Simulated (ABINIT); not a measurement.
# LiCl (Fm-3m): one start, several treatments of the self-energy, part 2 of 2

Wanted: the gap of LiCl (Fm-3m) under several approximations, with cost.

ABINIT 10.8.3.22 (patched build); LDA and many-body steps on it, plane waves. Known limits of the many-body steps: not at the basis limit; coarse k mesh.

So far. Step 6 (G0W0, von der Linden-Horsch plasmon pole): Against G0W0 in ABINIT (4×4×4 mesh, 77 bands, screening to 152.4 eV, Godby-Needs plasmon pole), the gap moves by +0.179 eV. Step 7 (G0W0, Engel-Farid plasmon pole): Against G0W0 in ABINIT (4×4×4 mesh, 77 bands, screening to 152.4 eV, Godby-Needs plasmon pole), the gap moves by +0.124 eV.

The database entry behind the starting cell differs from later determinations by our own check (0.1 to 0.3 % short, probably kX units), so it need not match the best structure at ambient conditions.

**8. One-shot SEX**

This step: one-shot SEX on LDA, plane waves, norm-conserving pseudopotentials.

The input, run.abi:

```
acell 3*1.0 Angstrom
rprim 
  0.000000000000 2.564770000000 2.564770000000
  2.564770000000 0.000000000000 2.564770000000
  2.564770000000 2.564770000000 -0.000000000000
ntypat 2
znucl 3 17
natom 2
typat 1 2
xred 
  0.000000000000 0.000000000000 0.000000000000
  0.500000000000 0.500000000000 0.500000000000
pp_dirpath "pseudos"
pseudos "Li.upf, Cl.upf"
ecut 33
ngkpt 4 4 4
nshiftk 1
shiftk 0 0 0
kptopt 1
chksymbreak 0
istwfk *1
occopt 1
irdwfk 1
optdriver 4
nband 77
gwcalctyp 6
ecutsigx 33
symsigma 1
nkptgw 1
kptgw 
  0.0000000000 0.0000000000 0.0000000000
bdgw 
  3 9
ecuteps 5.6
irdscr 1
indata_prefix "in"
outdata_prefix "out"
tmpdata_prefix "tmp"
```

The run is started by

```console
> abinit run.abi > log
```

Numbers of over 12 decimals in the logs are rounded to 6 here.

Output:

```text
.Version 10.8.3.22 of ABINIT. v10.8.2 released Aug 2026.

 Symmetries : space group Fm -3 m (#225); Bravais cF (face-center cubic)
[... echo of the input left out ...]
== DATASET  1 ==================================================================
-   mpi_nproc: 1, omp_nthreads: -1 (-1 if OMP is not activated)

--- !DatasetInfo
iteration_state: {dtset: 1, }
dimensions: {natom: 2, nkpt: 8, mband: 77, nsppol: 1, nspinor: 1, nspden: 1, mpw: 2085, }
cutoff_energies: {ecut:  33.0, pawecutdg:  -1.0, }
[...]
7  11.664  -9.876  -4.327   1.982   1.000   0.000  -2.345   7.531  19.195
        8  11.664  -9.876  -4.327   1.982   1.000   0.000  -2.345   7.531  19.195
        9  11.664  -9.876  -4.327   1.982   1.000   0.000  -2.345   7.531  19.195

== END DATASET(S) ==============================================================
================================================================================

 -outvars: echo values of variables after computation  --------
           etotal      0.0000000000E+00
            nband          77
             nkpt           8
          spgroup         225
 [... the other variables as echoed above ...]

 Calculation completed.
```

Elapsed: 1.4 s, on 1 MPI rank of Arm Neoverse V2, shared host; peak memory 0.14 GiB.

Numbers from this step:

- quasiparticle gap on the points computed: 7.201 eV
- starting gap on the mesh: 5.989 eV
- k of the valence top: 0, 0, 0
- k of the conduction bottom: 0, 0, 0
- least direct quasiparticle gap on the computed points: 7.201 eV

Against G0W0 in ABINIT (4×4×4 mesh, 77 bands, screening to 152.4 eV, Godby-Needs plasmon pole), the gap moves by −1.694 eV.

**9. One-shot COHSEX**

This step: one-shot COHSEX on LDA, plane waves, norm-conserving pseudopotentials.

Changes to run.abi since step 8:

```diff
@@ -25,3 +25,3 @@
 nband 77
-gwcalctyp 6
+gwcalctyp 7
 ecutsigx 33
```

The run is started by

```console
> abinit run.abi > log
```

Output:

```text
.Version 10.8.3.22 of ABINIT. v10.8.2 released Aug 2026.

 Symmetries : space group Fm -3 m (#225); Bravais cF (face-center cubic)
[... echo of the input left out ...]
== DATASET  1 ==================================================================
-   mpi_nproc: 1, omp_nthreads: -1 (-1 if OMP is not activated)

--- !DatasetInfo
iteration_state: {dtset: 1, }
dimensions: {natom: 2, nkpt: 8, mband: 77, nsppol: 1, nspinor: 1, nspden: 1, mpw: 2085, }
cutoff_energies: {ecut:  33.0, pawecutdg:  -1.0, }
[...]
7  11.664  -9.876  -4.327  -5.272   1.000   0.000  -9.598   0.277  11.942
        8  11.664  -9.876  -4.327  -5.272   1.000   0.000  -9.598   0.277  11.942
        9  11.664  -9.876  -4.327  -5.272   1.000   0.000  -9.598   0.277  11.942

== END DATASET(S) ==============================================================
================================================================================

 -outvars: echo values of variables after computation  --------
           etotal      0.0000000000E+00
            nband          77
             nkpt           8
          spgroup         225
 [... the other variables as echoed above ...]

 Calculation completed.
```

Wall time 1.4 s (1 MPI rank); peak memory 0.14 GiB.

This step gave:

- quasiparticle gap on the points computed: 10.48 eV
- starting gap on the mesh: 5.989 eV
- k of the valence top: 0, 0, 0
- k of the conduction bottom: 0, 0, 0
- least direct quasiparticle gap on the computed points: 10.48 eV

Against G0W0 in ABINIT (4×4×4 mesh, 77 bands, screening to 152.4 eV, Godby-Needs plasmon pole), the gap moves by +1.585 eV.

**10. One-shot Hartree-Fock**

This step: one-shot Hartree-Fock on LDA, plane waves, norm-conserving pseudopotentials.

Changes to run.abi since step 9:

```diff
@@ -24,4 +24,4 @@
 optdriver 4
-nband 77
-gwcalctyp 7
+nband 9
+gwcalctyp 5
 ecutsigx 33
@@ -33,4 +33,4 @@
   3 9
-ecuteps 5.6
-irdscr 1
+ixc_sigma 40
+fftgw 31
 indata_prefix "in"
```

The run is started by

```console
> abinit run.abi > log
```

Output:

```text
.Version 10.8.3.22 of ABINIT. v10.8.2 released Aug 2026.

 Symmetries : space group Fm -3 m (#225); Bravais cF (face-center cubic)
[... echo of the input left out ...]
== DATASET  1 ==================================================================
-   mpi_nproc: 1, omp_nthreads: -1 (-1 if OMP is not activated)

--- !DatasetInfo
iteration_state: {dtset: 1, }
dimensions: {natom: 2, nkpt: 8, mband: 9, nsppol: 1, nspinor: 1, nspden: 1, mpw: 2085, }
cutoff_energies: {ecut:  33.0, pawecutdg:  -1.0, }
[...]
7  11.664  -9.876  -4.327   0.000   1.000   0.000  -4.327   5.549  17.213
        8  11.664  -9.876  -4.327   0.000   1.000   0.000  -4.327   5.549  17.213
        9  11.664  -9.876  -4.327   0.000   1.000   0.000  -4.327   5.549  17.213

== END DATASET(S) ==============================================================
================================================================================

 -outvars: echo values of variables after computation  --------
           etotal      0.0000000000E+00
            nband           9
             nkpt           8
          spgroup         225
 [... the other variables as echoed above ...]

 Calculation completed.
```

Elapsed: 1.3 s, on 1 MPI rank; peak memory 0.12 GiB.

Numbers from this step:

```
quasiparticle gap on the points computed              : 15.26 eV
starting gap on the mesh                              : 5.989 eV
k of the valence top                                  : 0, 0, 0
k of the conduction bottom                            : 0, 0, 0
least direct quasiparticle gap on the computed points : 15.26 eV
```

Against G0W0 in ABINIT (4×4×4 mesh, 77 bands, screening to 152.4 eV, Godby-Needs plasmon pole), the gap moves by +6.369 eV.

**11. Screening, 4×4×4 mesh, 77 bands, screening to 152.4 eV**

This step: RPA screening on LDA, plane waves, norm-conserving pseudopotentials.

Changes to run.abi since step 10:

```diff
@@ -23,14 +23,14 @@
 irdwfk 1
-optdriver 4
-nband 9
-gwcalctyp 5
-ecutsigx 33
-symsigma 1
-nkptgw 1
-kptgw 
-  0.0000000000 0.0000000000 0.0000000000
-bdgw 
-  3 9
-ixc_sigma 40
-fftgw 31
+optdriver 3
+nband 77
+ecuteps 5.6
+inclvkb 2
+awtr 1
+symchi 1
+gwcalctyp 2
+nfreqre 16
+freqremax 40 eV
+nfreqim 8
+spmeth 1
+nomegasf 120
 indata_prefix "in"
```

The run is started by

```console
> abinit run.abi > log
```

Output:

```text
.Version 10.8.3.22 of ABINIT. v10.8.2 released Aug 2026.

 Symmetries : space group Fm -3 m (#225); Bravais cF (face-center cubic)
[... echo of the input left out ...]
== DATASET  1 ==================================================================
-   mpi_nproc: 1, omp_nthreads: -1 (-1 if OMP is not activated)

--- !DatasetInfo
iteration_state: {dtset: 1, }
dimensions: {natom: 2, nkpt: 8, mband: 77, nsppol: 1, nspinor: 1, nspden: 1, mpw: 2085, }
cutoff_energies: {ecut:  33.0, pawecutdg:  -1.0, }
electrons: {nelect:   1.00000000E+01, charge:   0.00000000E+00, occopt:   1.00000000E+00, tsmear:   1.00000000E-02, }

 SCREENING: Calculation of the susceptibility and dielectric matrices

 Based on a program developped by R.W. Godby, V. Olevano, G. Onida, and L. Reining.
 Incorporated in ABINIT by V. Olevano, G.-M. Rignanese, and M. Torrent.
.Using double precision arithmetic ; gwpc =  8

[... cell and pseudopotentials left out ...]
--------------------------------------------------------------------------------

 ==== K-mesh for the wavefunctions ====
 Number of points in the irreducible wedge :     8
[... list of points left out ...]
 Together with 48 symmetry operations and time-reversal symmetry
 yields    64 points in the full Brillouin Zone.

 ==== Q-mesh for the screening function ====
 Number of points in the irreducible wedge :     8
[... list of points left out ...]
 Together with 48 symmetry operations and time-reversal symmetry
 yields    64 points in the full Brillouin Zone.

 setmesh: FFT mesh size selected  =    25x   25x   25
          total number of points  =        15625

 vcoul_init : cutoff-mode = AUXILIARY_FUNCTION
 q-points for optical limit:   1
     1)      0.000010    0.000020    0.000030

- screening: taking advantage of time-reversal symmetry
- Maximum band index for partially occupied states nbvw = 5
- Remaining bands to be divided among processors   nbcw = 72
- Number of bands treated by each node ~72

 Number of electrons calculated from density =   10.0000; Expected =   10.0000
 average of density, n =  0.043917
 r_s =    1.7583
 omega_plasma =   20.2148 [eV]

 calculating chi0 at frequencies [eV] :
  1    0.000000E+00    0.000000E+00
  2    2.666667E+00    0.000000E+00
  3    5.333333E+00    0.000000E+00
[...]
23    0.000000E+00    5.148360E+01
 24    0.000000E+00    7.248947E+01

--------------------------------------------------------------------------------
  q-point number  1        q = ( 0.000000, 0.000000, 0.000000) [r.l.u.]
--------------------------------------------------------------------------------
[... chi0 elements left out ...]
  [... further frequencies ...]

 No. of calculated frequencies >  15, stop printing
 For q-point:  0.000010 0.000020 0.000030
  dielectric constant =   3.0060
  dielectric constant without local fields =   3.5241

  Average fulfillment of the sum rule on Im[epsilon] for q-point    1 :     75.04  [%]
[... wings left out ...]
  q-point number  2        q = ( 0.250000, 0.000000, 0.000000) [r.l.u.]
--------------------------------------------------------------------------------
[... chi0 elements left out ...]
  [... further frequencies ...]

 No. of calculated frequencies >  15, stop printing
  Average fulfillment of the sum rule on Im[epsilon] for q-point    2 :     82.81  [%]

 [... 6 further q-points ...]
```

Run time: 22 s. Hardware: 1 MPI rank; peak memory 0.27 GiB.

This step gave:

- ε∞ with local fields, on this mesh, along the program's q direction: 3.006
- the same without local fields: 3.524
- plasma frequency: 20.21 eV
- plane waves in the screening matrix: 137

**12. G0W0, contour deformation**

This step: G0W0 on LDA, plane waves, norm-conserving pseudopotentials.

Changes to run.abi since step 11:

```diff
@@ -23,14 +23,14 @@
 irdwfk 1
-optdriver 3
+optdriver 4
 nband 77
+gwcalctyp 2
+ecutsigx 33
+symsigma 1
+nkptgw 1
+kptgw 
+  0.0000000000 0.0000000000 0.0000000000
+bdgw 
+  3 9
 ecuteps 5.6
-inclvkb 2
-awtr 1
-symchi 1
-gwcalctyp 2
-nfreqre 16
-freqremax 40 eV
-nfreqim 8
-spmeth 1
-nomegasf 120
+irdscr 1
 indata_prefix "in"
```

The run is started by

```console
> abinit run.abi > log
```

Output:

```text
.Version 10.8.3.22 of ABINIT. v10.8.2 released Aug 2026.

 Symmetries : space group Fm -3 m (#225); Bravais cF (face-center cubic)
[... echo of the input left out ...]
== DATASET  1 ==================================================================
-   mpi_nproc: 1, omp_nthreads: -1 (-1 if OMP is not activated)

--- !DatasetInfo
iteration_state: {dtset: 1, }
dimensions: {natom: 2, nkpt: 8, mband: 77, nsppol: 1, nspinor: 1, nspden: 1, mpw: 2085, }
cutoff_energies: {ecut:  33.0, pawecutdg:  -1.0, }
[...]
4   0.082 -14.528 -18.906   2.153   0.792  -0.262 -16.291  -1.763  -1.680
[...]
9  11.664  -9.876  -4.327  -3.766   0.827  -0.209  -8.401   1.474  13.138
        9   0.000   0.000   0.000  -0.005   0.000   0.000  -0.004  -0.004  -0.004

== END DATASET(S) ==============================================================
================================================================================

 -outvars: echo values of variables after computation  --------
           etotal      0.0000000000E+00
            nband          77
             nkpt           8
          spgroup         225
 [... the other variables as echoed above ...]

 Calculation completed.
```

The job ended after 3.4 s (1 MPI rank; peak memory 0.29 GiB).

This step gave:

* G0W0 gap on the points computed: 8.884 eV
* starting gap on the mesh: 5.989 eV
* k of the valence top: 0, 0, 0
* k of the conduction bottom: 0, 0, 0
* least direct G0W0 gap on the computed points: 8.884 eV

Against G0W0 in ABINIT (4×4×4 mesh, 77 bands, screening to 152.4 eV, Godby-Needs plasmon pole), the gap moves by −0.011 eV.

**13. Screening, 4×4×4 mesh, 77 bands, screening to 152.4 eV**

This step: RPA screening on LDA, plane waves, norm-conserving pseudopotentials.

Changes to run.abi since step 12:

```diff
@@ -23,14 +23,11 @@
 irdwfk 1
-optdriver 4
+optdriver 3
 nband 77
-gwcalctyp 2
-ecutsigx 33
-symsigma 1
-nkptgw 1
-kptgw 
-  0.0000000000 0.0000000000 0.0000000000
-bdgw 
-  3 9
 ecuteps 5.6
-irdscr 1
+inclvkb 2
+awtr 1
+symchi 1
+gwcalctyp 1
+nfreqre 0
+nfreqim 16
 indata_prefix "in"
```

The run is started by

```console
> abinit run.abi > log
```

Output:

```text
.Version 10.8.3.22 of ABINIT. v10.8.2 released Aug 2026.

 Symmetries : space group Fm -3 m (#225); Bravais cF (face-center cubic)
[... echo of the input left out ...]
== DATASET  1 ==================================================================
-   mpi_nproc: 1, omp_nthreads: -1 (-1 if OMP is not activated)

--- !DatasetInfo
iteration_state: {dtset: 1, }
dimensions: {natom: 2, nkpt: 8, mband: 77, nsppol: 1, nspinor: 1, nspden: 1, mpw: 2085, }
cutoff_energies: {ecut:  33.0, pawecutdg:  -1.0, }
[...]
No. of calculated frequencies >  15, stop printing
 For q-point:  0.000010 0.000020 0.000030
  dielectric constant =   2.9966
  dielectric constant without local fields =   3.5117

  Average fulfillment of the sum rule on Im[epsilon] for q-point    1 :     75.04  [%]
[... wings left out ...]
  q-point number  2        q = ( 0.250000, 0.000000, 0.000000) [r.l.u.]
--------------------------------------------------------------------------------
[... chi0 elements left out ...]
  [... further frequencies ...]

 No. of calculated frequencies >  15, stop printing
  Average fulfillment of the sum rule on Im[epsilon] for q-point    2 :     82.80  [%]

 [... 6 further q-points ...]
```

Run time: 31 s. Hardware: 1 MPI rank; peak memory 0.24 GiB.

Numbers from this step:

| Quantity | Value |
| --- | --- |
| ε∞ with local fields, on this mesh, along the program's q direction | 2.997 |
| the same without local fields | 3.512 |
| plasma frequency | 20.21 eV |
| plane waves in the screening matrix | 137 |

**14. G0W0, analytic continuation**

This step: G0W0 on LDA, plane waves, norm-conserving pseudopotentials.

Changes to run.abi since step 13:

```diff
@@ -23,11 +23,16 @@
 irdwfk 1
-optdriver 3
+optdriver 4
 nband 77
+gwcalctyp 1
+ecutsigx 33
+symsigma 1
+nkptgw 1
+kptgw 
+  0.0000000000 0.0000000000 0.0000000000
+bdgw 
+  3 9
 ecuteps 5.6
-inclvkb 2
-awtr 1
-symchi 1
-gwcalctyp 1
-nfreqre 0
-nfreqim 16
+irdscr 1
+nomegasi 12
+omegasimax 25 eV
 indata_prefix "in"
```

The run is started by

```console
> abinit run.abi > log
```

Output:

```text
.Version 10.8.3.22 of ABINIT. v10.8.2 released Aug 2026.

 Symmetries : space group Fm -3 m (#225); Bravais cF (face-center cubic)
[... echo of the input left out ...]
== DATASET  1 ==================================================================
-   mpi_nproc: 1, omp_nthreads: -1 (-1 if OMP is not activated)

--- !DatasetInfo
iteration_state: {dtset: 1, }
dimensions: {natom: 2, nkpt: 8, mband: 77, nsppol: 1, nspinor: 1, nspden: 1, mpw: 2085, }
cutoff_energies: {ecut:  33.0, pawecutdg:  -1.0, }
[...]
4  -2.995 -14.528 -18.906   2.115   0.787  -0.270 -16.269  -1.741  -4.735
[...]
9   8.588  -9.876  -4.327  -3.719   0.848  -0.179  -8.334   1.541  10.129
        9   0.000   0.000   0.000  -0.021  -0.002  -0.003  -0.020  -0.020  -0.020

== END DATASET(S) ==============================================================
================================================================================

 -outvars: echo values of variables after computation  --------
           etotal      0.0000000000E+00
            nband          77
             nkpt           8
          spgroup         225
 [... the other variables as echoed above ...]

 Calculation completed.
```

The job ended after 3.7 s (1 MPI rank; peak memory 0.28 GiB).

This step gave:

```
G0W0 gap on the points computed              : 8.825 eV
starting gap on the mesh                     : 5.989 eV
k of the valence top                         : 0, 0, 0
k of the conduction bottom                   : 0, 0, 0
least direct G0W0 gap on the computed points : 8.825 eV
```

Against G0W0 in ABINIT (4×4×4 mesh, 77 bands, screening to 152.4 eV, Godby-Needs plasmon pole), the gap moves by −0.070 eV.

**15. The runs together**

Times are wall times on 1 MPI rank of Arm Neoverse V2, shared host, good to a factor of about two. A run's time includes the screening step that it read.

```
                                     run   mesh  bands  screening cutoff (eV)  DFT gap (eV)  gap on the mesh (eV)  direct (eV)  ε∞ used   time
          G0W0, Godby-Needs plasmon pole  4×4×4     77                  152.4         5.989                 8.895        8.895     3.00   18 s
      G0W0, Hybertsen-Louie plasmon pole  4×4×4     77                  152.4         5.989                 9.095        9.095     3.00   18 s
G0W0, von der Linden-Horsch plasmon pole  4×4×4     77                  152.4         5.989                 9.074        9.074     3.00   16 s
          G0W0, Engel-Farid plasmon pole  4×4×4     77                  152.4         5.989                 9.019        9.019     3.00   16 s
                            one-shot SEX  4×4×4     77                  152.4         5.989                 7.201        7.201     3.00   15 s
                         one-shot COHSEX  4×4×4     77                  152.4         5.989                10.480       10.480     3.00   15 s
                   one-shot Hartree-Fock  4×4×4      -                      -         5.989                15.264       15.264        -  1.3 s
               G0W0, contour deformation  4×4×4     77                  152.4         5.989                 8.884        8.884     3.01   25 s
             G0W0, analytic continuation  4×4×4     77                  152.4         5.989                 8.825        8.825     3.00   34 s
```

**16. Summary of results**

```yaml
g0w0_godby_needs_plasmon_pole: 8.895 eV
g0w0_hybertsen_louie_plasmon_pole: 9.095 eV
g0w0_von_der_linden_horsch_plasmon_pole: 9.074 eV
g0w0_engel_farid_plasmon_pole: 9.019 eV
one_shot_sex: 7.201 eV
one_shot_cohsex: 10.480 eV
one_shot_hartree_fock: 15.264 eV
g0w0_contour_deformation: 8.884 eV
g0w0_analytic_continuation: 8.825 eV
known_limits: not at the basis limit; coarse k mesh
```

In words: G0W0, Hybertsen-Louie plasmon pole: +0.200 eV against G0W0, Godby-Needs plasmon pole. G0W0, von der Linden-Horsch plasmon pole: +0.179 eV against G0W0, Godby-Needs plasmon pole. G0W0, Engel-Farid plasmon pole: +0.124 eV against G0W0, Godby-Needs plasmon pole. One-shot SEX: −1.694 eV against G0W0, Godby-Needs plasmon pole. One-shot COHSEX: +1.585 eV against G0W0, Godby-Needs plasmon pole. One-shot Hartree-Fock: +6.369 eV against G0W0, Godby-Needs plasmon pole. G0W0, contour deformation: −0.011 eV against G0W0, Godby-Needs plasmon pole. G0W0, analytic continuation: −0.070 eV against G0W0, Godby-Needs plasmon pole. Bare exchange alone opens the gap to 15.26 eV; against G0W0, correlation takes back 6.37 eV. Static COHSEX lies above G0W0: it lacks the factor Z and overstates the Coulomb hole of the filled states. Bands and cutoff are finite, so the gap is not at the basis limit. The miss can reach some tenths of an eV and take either sign; the mesh is an error of its own. In the G0W0 runs levels were corrected at 1 k point alone, so a gap called «on the mesh» is the least over those, and an edge elsewhere would be missed. The 4×4×4 mesh is coarse for this cell, which bears on the long-range parts of exchange and screening.

[Paths, hosts, dates, memory and timing lines, banners, echoed tables and standing remarks are left out of the program output.]

[Logs are printed without paths, hosts, clocks, repeated set-up lines and the standing remarks that a program may print on its own settings, such as how far it seeks lower states.]

[Runs of the session that timed out or met a known fault of the program may be left out.]

[Hosts, paths, dates, database ids (printed as entryN), source tags and the programs' standing remarks are cut or masked in the printed files.]

[G0W0 gaps are taken among the corrected bands and points alone; a level outside them can change the order at an edge.]

[Where the unnamed code stands beside ABINIT at settings called matched, ABINIT's density can come from a denser mesh and the files from another edition; pairs whose starting gaps differed by over 0.03 eV were left out, so agreement reads better than it is.]
